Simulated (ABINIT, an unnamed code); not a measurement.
Entries from a set of simulations; values are calculated unless marked as measured.

**NbB2 (P6/mmm): zone-centre phonons**

The structure is hexagonal, space group P6/mmm (No. 191). Conventional cell: a = 3.072 Å, b = 3.072 Å, c = 3.280 Å, α = 90.00°, β = 90.00°, γ = 120.00°. Nearest to Nb lie 12 B at 2.42 Å. Nearest to B lie 3 B at 1.77 Å and 6 Nb at 2.42 Å. Farther neighbours are not listed.

| Quantity | Value |
| --- | --- |
| method | DFT LDA, scalar-relativistic, plane waves, JTH PAW pseudopotentials |
| program | ABINIT 10.8.3 |
| settings of one run | cutoff 18 Ha, 12×12×8 k-mesh, nonlocal form spherical harmonics, Gaussian occupations, smearing width 0.01 Ha, q point (0, 0, 0), tolvrs 1.00e-10 |
| notes | The database entry behind the starting cell differs from later determinations by our own check (an axis about 1.2 % long against later determinations). The program’s warnings: PAW SPHERES ARE OVERLAPPING!
. In a metal the frequencies hang on the k mesh and the smearing, most of all near Kohn anomalies. The runs are without spin polarisation, although the cell has an odd electron count or an open d or f shell, so a magnetic state was not tested. |
| space group after relaxation | P6/mmm |
| volume per atom | 8.93 Å³ |
| highest optical zone-centre mode (no LO-TO term) | 834.6 cm⁻¹ |
| lowest optical zone-centre mode | 444.6 cm⁻¹ |
| imaginary optical modes at the zone centre (no q mesh in this session) | none |

At the LDA level the optical modes of NbB2 (P6/mmm) at the zone centre run from 445 to 835 cm⁻¹. These are harmonic frequencies at zero temperature: anharmonic shifts and linewidths and thermal expansion are left out.

Wall times in the study that this comes from, which may hold more runs than are used here (LDA, NbB2, 3 atoms), on shared hosts:

| program | run | k-mesh | cutoff | hardware | wall time |
| --- | --- | --- | --- | --- | --- |
| unnamed code | SCF | 6×6×6 | 420 eV | 4 threads of Intel Xeon at 2.70GHz | 0.51 s |
| unnamed code | cell relaxation | 12×12×10 | 420 eV | 4 threads of Intel Xeon at 2.70GHz | 7.4 s |

Each time is that of one step. Some steps read the files of earlier runs, which need not all be listed here.

[Hosts, paths, dates, database ids (printed as entryN), source tags and the programs' standing remarks are cut or masked in the printed files.]
